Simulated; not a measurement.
# V_Rb in Rb2PtC2 (P-3m1), charge +1, part 2 of 2

How does the lattice of Rb2PtC2 (P-3m1) respond to V_Rb at charge +1, and which states lie at the filling edge? The model is a cell of 40 host atoms with 1 Rb taken out.

Plane-wave PAW DFT, PBEsol; relaxation and single points of a defect supercell at fixed charge in a uniform background.

So far: Starting point; Relaxing the atoms, PBEsol.

**3. Single point**

Level of this step: plane-wave PAW DFT, PBEsol; single point of a charged defect supercell on the structure relaxed with PBEsol.

This run also reports how far each state near the gap is spread, and the spin density at the nuclei.

File qp1_M2.point/input.yaml:

```yaml
crystal:
  checkpoint: "../qp1_M2.relax.run"
  host: checkpoint
total_charge: 1
basis:
  ecutwfc: 420
  xc_grid: 2
hamiltonian:
  xc: pbesol
kpoints:
  mp_grid: { grid: [1, 1, 1], shift: [0.25, 0.25, 0.25] }
magnetization:
  spin_polarized: true
  initial_magnetization: 2
  spin_locking: { lock_magnetization: hard }
scf:
  occupations: { method: fixed }
  max_iter: 60
output:
  forces: true
  eigenvalues: true
  charged_corrections:
    epsilon: [3.53, 3.53, 15.04]
    static_epsilon: [6.22, 6.22, 25.74]
    defect_position: [0.333333, 0.666667, 0.35955]
  eigenstates: { localisation: true }
  populations: true
  efg: {}
checkpoint:
  read: "../qp1_M2.relax.run"
  write: "../qp1_M2.point.run"
  compress: false
  write_wavefunctions: false
  write_every: 100000
```

Command:

```sh
> dft run input.yaml --threads 4 --pin off --max-ram 6594MiB --backend cpu --events-out ev --progress --plain --runs-dir out
```

Numbers of over 12 decimals in the logs are rounded to 6 here.

What it wrote:

```text
[...]
crystal.checkpoint: the structure is that of <dir>, a `relax` run, at its step 7: its result, under pbesol at a charge of 1 e; 39 atoms read, 0 with a starting moment; crystal.structure_sha256 for this input is
Rb, Pt: output.efg is read without spin–orbit coupling, which moves field gradients at and beside such atoms by some per cent and up to a factor of two; PAW files take it under magnetization.noncollinear and magnetization.spin_orbit
[...]
Crystal: 39 atoms, lattice volume = 1027.138 Å³
Basis set: ecut = 420 eV, 20021 PW (Γ), exchange–correlation on 144×144×144 points (8 copies of the dense FFT grid, shifted against one another)
Bands: 211, of which v1, the nominal top of the filled ones, is band 171 counted from 1 (170 counted from 0)
Symmetry: 1 space group operations
[...]
k-points: 1
[...]
Stability of the state it starts from, as read at its close in the collinear treatment: not read negative (Ritz values of 1 − χ₀K, real part plus size of imaginary part, from 0.91 to 1.0, by its mixing steps under no symmetry); [...]
Starting moments: Σ|m| = 2 μB on 39 of 39 sites; this step starts from the density that it was given
[...]
SCF iter   1: F=—  HF=-151276.231531 eV  |F-HF|=—  |Δ(HF+E_count)|=         —  Δρ=2.93e-7 (↑7.39e-8 ↓2.93e-7)  dr2=1.62e-9  dr2_m=2.09e-10  M=2.000 μB ∫|m|=2.088 μB  β_m=0.30  ethr=1.47e-12  ⟨swp⟩=3.0  Hψ=1042  notcnv=0
[...]
SCF iter   3: F=-151276.231531 eV  HF=-151276.231531 eV  |F-HF|=3.14e-9  |Δ(HF+E_count)|=  6.98e-10  Δρ=3.77e-7 (↑5.95e-8 ↓3.77e-7)  dr2=4.16e-9  dr2_m=3.39e-10  M=2.000 μB ∫|m|=2.088 μB  ethr=1.00e-12  ⟨swp⟩=1.0  Hψ=430  notcnv=0
SCF 1 converged in 3 iterations: F = -151276.231531 eV  dr2 = 4.16e-9
[...]
SCF converged after 3 iterations
[...]
Magnetization: 2.0000 μB (172.0000 up, 170.0000 down)
Absolute magnetization: 2.0799 μB (∫|ρ↑−ρ↓|, with the PAW one-centre terms)
[...]
Per-site moments (μB) at R_I (Å): [(0.00129459, 1.253329), (0.000706691, 1.275565), (0.086205, 0.804659), [... 36 left out ...]
Free energy (F): -151276.231531 eV
[...]
Internal energy: -151276.231531 eV  (E = F + TS)
E sigma→0 (E₀):  -151276.231531 eV
Fermi energy:    5.297167 (↑ 5.230139, ↓ 5.297167) eV
[...]
--- Forces (eV/Å), atoms counted from 1 ---
  atom   1  Rb    -0.00029370     0.00053297    -0.00010504
  atom   2  Rb    -0.00066174    -0.00061762     0.00000896
  [... 8 atoms left out ...]
  atom  11  Rb     0.00180942    -0.00050768    -0.00074633
  [... 1 atom left out ...]
  atom  13  C     -0.00140864     0.00258438    -0.00350965
  [... 3 atoms left out ...]
  atom  17  Pt     0.00034980    -0.00018182     0.00227807
  [... 5 atoms left out ...]
  atom  23  C     -0.00389760    -0.00120545    -0.00529130
  atom  24  C     -0.00392834    -0.00147710     0.00259113
  [... 2 atoms left out ...]
  atom  27  Pt     0.00061627     0.00019247     0.00061386
  [... 2 atoms left out ...]
  atom  30  Rb    -0.00059065     0.00015069     0.00023791
  [... 2 atoms left out ...]
  atom  33  C     -0.00612229     0.00395500    -0.00803023
  [... 3 atoms left out ...]
  atom  37  Pt     0.00041047     0.00003458     0.00117043
  [... 2 atoms left out ...]
  max |Σ_I F_I| component: 9.50e-6 eV/Å
--- PAW observables at the nuclei: V_zz in 10²¹ V/m², potentials from the cell's mean, atoms counted from 1 ---
  atom   1  Rb V_zz =    +5.520778   η = 0.5668   by run symmetry: allowed
            electrostatic potential = -5305.493110 V   contact ρ = 361344.764589 e/Å³   contact ρ_s (e/Å³): all electrons -0.058690, valence -0.058079
  [... 18 lines on atoms farther from the defect left out ...]
  atom  11  Rb V_zz =    +5.518992   η = 0.5767   by run symmetry: allowed
[...]
atom  13  C  V_zz =    -4.525940   η = 0.1900   by run symmetry: allowed
[...]
atom  17  Pt V_zz =   -77.477410   η = 0.1229   by run symmetry: allowed
[...]
atom  23  C  V_zz =    -4.521961   η = 0.1829   by run symmetry: allowed
[...]
atom  24  C  V_zz =    -4.388470   η = 0.1542   by run symmetry: allowed
[...]
atom  27  Pt V_zz =   -77.317084   η = 0.1265   by run symmetry: allowed
[...]
atom  30  Rb V_zz =    +5.594833   η = 0.5335   by run symmetry: allowed
[...]
atom  33  C  V_zz =    -4.525616   η = 0.1496   by run symmetry: allowed
[...]
atom  37  Pt V_zz =   -77.465681   η = 0.0762   by run symmetry: allowed
[...]
F Makov-Payne    = n/a  (the rows are of the electrons' constant alone; dft place-levels tells what screens the charge)
[...]
--- Band table (eV) ---
[...]
--- Löwdin populations: 39 sites ---
  site symbol       q [e]    m [muB]
     0     Rb      8.2377    -0.0011
     1     Rb      8.2526    -0.0009
  [... 8 atoms left out ...]
    10     Rb      8.2356    -0.0012
  [... 1 atom left out ...]
    12      C      4.5161     0.0613
  [... 3 atoms left out ...]
    16     Pt     18.0223     0.1463
  [... 5 atoms left out ...]
    22      C      4.5161     0.0588
    23      C      4.5484     0.0629
  [... 2 atoms left out ...]
    26     Pt     18.0219     0.1481
  [... 2 atoms left out ...]
    29     Rb      8.2379    -0.0009
  [... 2 atoms left out ...]
    32      C      4.5164     0.0592
  [... 3 atoms left out ...]
    36     Pt     18.0214     0.1464
  [... 2 atoms left out ...]
  spilling = 0.004160 (of n_electrons = 342.000000)
```

It took 22 s on 4 threads of Arm Neoverse V2, shared host; peak memory 2.2 GiB.

The column dr2 measures how far the density is from self-consistency, as an energy; F and HF (Harris–Foulkes) agree once it is small.

States next to the filling edge at the first k-point, on the run's own zero (eigenstates.tsv). The participation number counts the atoms that a state is spread over, of 39; bands count from 0.

| spin | band | energy (eV) | occupation | participation | largest share on | share |
| --- | --- | --- | --- | --- | --- | --- |
| down | 164 | 5.219 | 1.00 | 17.0 | Pt22 | 0.12 |
| down | 165 | 5.225 | 1.00 | 18.2 | Pt12 | 0.11 |
| down | 166 | 5.255 | 1.00 | 19.4 | Pt37 | 0.09 |
| down | 167 | 5.262 | 1.00 | 15.7 | Pt3 | 0.14 |
| down | 168 | 5.275 | 1.00 | 17.2 | Pt17 | 0.10 |
| down | 169 | 5.297 | 1.00 | 15.5 | Pt3 | 0.14 |
| down | 170 | 5.306 | 0.00 | 19.6 | Pt17 | 0.10 |
| down | 171 | 5.316 | 0.00 | 19.0 | Pt37 | 0.09 |
| down | 172 | 7.579 | 0.00 | 28.0 | Pt3 | 0.07 |
| down | 173 | 7.612 | 0.00 | 24.6 | Pt12 | 0.08 |
| down | 174 | 7.657 | 0.00 | 26.3 | Pt32 | 0.08 |
| up | 166 | 5.141 | 1.00 | 12.3 | Pt37 | 0.16 |
| up | 167 | 5.150 | 1.00 | 9.6 | Pt3 | 0.19 |
| up | 168 | 5.161 | 1.00 | 14.9 | Pt27 | 0.13 |
| up | 169 | 5.172 | 1.00 | 14.2 | Pt37 | 0.12 |
| up | 170 | 5.212 | 1.00 | 15.9 | Pt17 | 0.12 |
| up | 171 | 5.230 | 1.00 | 12.3 | Pt3 | 0.15 |
| up | 172 | 7.551 | 0.00 | 33.8 | Pt3 | 0.06 |
| up | 173 | 7.582 | 0.00 | 27.5 | Pt3 | 0.07 |
| up | 174 | 7.608 | 0.00 | 29.3 | Pt32 | 0.06 |
| up | 175 | 7.765 | 0.00 | 32.9 | Pt32 | 0.06 |
| up | 176 | 7.906 | 0.00 | 32.1 | Pt22 | 0.07 |

Under PBEsol at one point at (¼, ¼, ¼), the highest filled state is spin down, spread over 16 of 39 atoms, and the lowest empty one, 0.01 eV above it, is spin down, spread over 20 of 39 atoms.

Löwdin populations of the atoms near the centre, and their excess over far atoms of the same element, which can also hold differences between inequivalent host sites (the log counts sites from 0):

| atom | distance from the centre (Å) | electrons | excess |
| --- | --- | --- | --- |
| C23 | 3.20 | 4.516 | -0.025 |
| C13 | 3.21 | 4.516 | -0.025 |
| C33 | 3.22 | 4.516 | -0.025 |
| Pt27 | 3.41 | 18.022 | -0.014 |
| Pt17 | 3.41 | 18.022 | -0.014 |
| Pt37 | 3.43 | 18.021 | -0.015 |
| Rb11 | 3.54 | 8.236 | -0.017 |
| Rb30 | 3.55 | 8.238 | -0.014 |

The largest moments in the atoms' spheres: Pt27 0.10, Pt37 0.10, Pt17 0.10, Pt22 0.09, Pt32 0.09, Pt12 0.09 μB.

Isotropic hyperfine couplings from the contact spin densities (Fermi contact term with core polarisation, no dipolar part), the largest:

| atom | isotope | distance from the centre (Å) | contact spin density (e/Å³) | A (MHz) |
| --- | --- | --- | --- | --- |
| Pt37 | 195Pt | 3.43 | -0.911 | -65.8 |
| Pt12 | 195Pt | 4.95 | -0.899 | -65.0 |
| Pt17 | 195Pt | 3.41 | -0.898 | -64.9 |
| Pt32 | 195Pt | 4.94 | -0.871 | -63.0 |
| Pt22 | 195Pt | 4.94 | -0.790 | -57.1 |
| Pt27 | 195Pt | 3.41 | -0.781 | -56.4 |
| Pt8 | 195Pt | 6.37 | -0.722 | -52.2 |
| Pt3 | 195Pt | 7.12 | -0.711 | -51.4 |
| Rb6 | 85Rb | 4.02 | -0.0649 | -2.1 |
| Rb25 | 85Rb | 6.79 | -0.0599 | -1.9 |

**4. A faulty input**

The same state is set up once more, with less care.

File qp1_M2.try2/input.yaml:

```yaml
crystal:
  lattice:
    - [10.68232646, 6.0e-08, 0.0]
    - [-5.34116328, 9.25116606, 0.0]
    - [0.0, 0.0, 10.39360989]
  atoms:
    - { symbol: Rb, position: [0.17691876, 0.35384789, 0.1630866] }
    - { symbol: Rb, position: [0.33205842, 0.16503702, 0.36093998] }
[... 8 atom lines left out ...]
    - { symbol: Rb, position: [0.17678282, 0.82161307, 0.16442001] }
[... 1 atom line left out ...]
    - { symbol: C, position: [-0.00785147, 0.49540875, 0.30381903] }
    - { symbol: C, position: [-0.00906896, 0.49465952, 0.18064427] }
[... 2 atom lines left out ...]
    - { symbol: Pt, position: [-0.00583234, 0.49658992, 0.49185184] }
[... 5 atom lines left out ...]
    - { symbol: C, position: [0.50312731, 0.00617571, 0.30395852] }
    - { symbol: C, position: [0.50350379, 0.00705908, 0.18076086] }
[... 2 atom lines left out ...]
    - { symbol: Pt, position: [0.50236494, 0.00513214, 0.49194756] }
[... 2 atom lines left out ...]
    - { symbol: Rb, position: [0.64527758, 0.82222011, 0.16303466] }
[... 2 atom lines left out ...]
    - { symbol: C, position: [0.50351628, 0.4952179, 0.30529683] }
    - { symbol: C, position: [0.50389822, 0.49513138, 0.18210394] }
[... 2 atom lines left out ...]
    - { symbol: Pt, position: [0.50249976, 0.49571403, 0.49333159] }
[... 1 atom line left out ...]
    - { symbol: C, position: [0.50060398, 0.49731485, 0.68196862] }
  host:
    repeats: [2, 2, 2]
    atoms:
      - { symbol: Rb, position: [0.33333333, 0.66666667, 0.27499644] }
      - { symbol: Rb, position: [0.66666667, 0.33333333, 0.72500356] }
      - { symbol: Pt, position: [0.0, 0.0, 0.0] }
      - { symbol: C, position: [0.0, 0.0, 0.6225614] }
      - { symbol: C, position: [0.0, 0.0, 0.3774386] }
total_charge: 1
basis:
  ecutwfc: 420
  xc_grid: 2
hamiltonian:
  xc: pbesol
  pseudopotentials: { kind: nc }
kpoints:
  mp_grid: { grid: [1, 1, 1], shift: [0.25, 0.25, 0.25] }
magnetization:
  spin_polarized: true
  spin_orbit: true
scf:
  occupations: { method: fixed }
  max_iter: 80
output:
  forces: true
  eigenvalues: true
  charged_corrections:
    epsilon: [3.53, 3.53, 15.04]
    static_epsilon: [6.22, 6.22, 25.74]
    defect_position: [0.333333, 0.666667, 0.35955]
```

What it wrote:

```text
Error: 2 input errors — fix all and re-run
  1. inconsistent input (magnetization.spin_orbit, magnetization.noncollinear): true requires noncollinear: true — spin–orbit coupling acts on 2-spinor wavefunctions; set both flags
  2. inconsistent input (magnetization.spin_orbit, hamiltonian.pseudopotentials.kind): true requires a fully-relativistic hamiltonian.pseudopotentials.kind (nc_fr or paw_fr), or kind: all_electron without datasets and paw, which then solves Dirac's equation [...]
```

The job ended after 0.01 s (4 threads; peak memory 0.1 GiB).

The program refused the input before any cycle.

The program's message: “Error: 2 input errors — fix all and re-run”

The fault put into the input: spin-orbit coupling on scalar files.

What was changed: magnetization = {"spin_polarized": true, "spin_orbit": true} and hamiltonian.pseudopotentials = {"kind": "nc"}.

**5. Results**

| Property | Result |
| --- | --- |
| charge | +1 |
| total moment | 2.00 μB, locked in the input |
| energy gained in the first finished relaxation of this state as set up | 1.48 eV, from the randomly displaced start |
| largest displacement from the ideal sites | 0.34 Å |
| atoms nearest to the centre | C 3.20, C 3.21, C 3.22, Pt 3.41, Pt 3.41, Pt 3.43 Å |
| highest filled state at the first k-point | spin down, spread over 16 of 39 atoms |
| lowest empty state at the first k-point | 0.01 eV above it, spin down, spread over 20 of 39 atoms |

**Reading.** At charge +1 the cell relaxes by 1.48 eV from its start (a figure that depends in part on that start) in its first finished relaxation; after the last one (PBEsol) atoms stand up to 0.34 Å from the ideal sites; at the first k-point the highest filled state is spread over 16 of 39 atoms and the lowest empty one lies 0.01 eV above it. The energy fell by 1.483 eV from the randomly displaced start; against the sites as typed, Rb11 ends farthest off, by 0.34 Å, once the mean shift is taken out. Atoms in the farther half of the cell moved by 0.11 Å (median): the host may distort by itself, the coarse k-points may move its atoms, or the cell is too small for the defect's strain, so these moves and energies may not be those of an isolated defect. Under PBEsol the spin or a carrier reads as spread out; as far as it is, those hyperfine couplings shrink as the cell grows and aren't those of a centre alone. Keep in mind: one k-point off the zone centre stands for the whole zone; PBEsol makes the gap too small and tends to spread out bound carriers; spin–orbit coupling, which can matter with heavy atoms, is left out.

[Logs are printed without paths, hosts, clocks, repeated set-up lines and the standing remarks that a program may print on its own settings, such as how far it seeks lower states.]

[Hosts, paths, dates, database ids (printed as entryN), source tags and the programs' standing remarks are cut or masked in the printed files.]

[A defect's name tells the site on which it was built; relaxed atoms can leave that site.]

[For some hosts the program warned that the k-mesh of the response run may be too coarse for force constants and the static dielectric constant; such warnings are not shown here.]
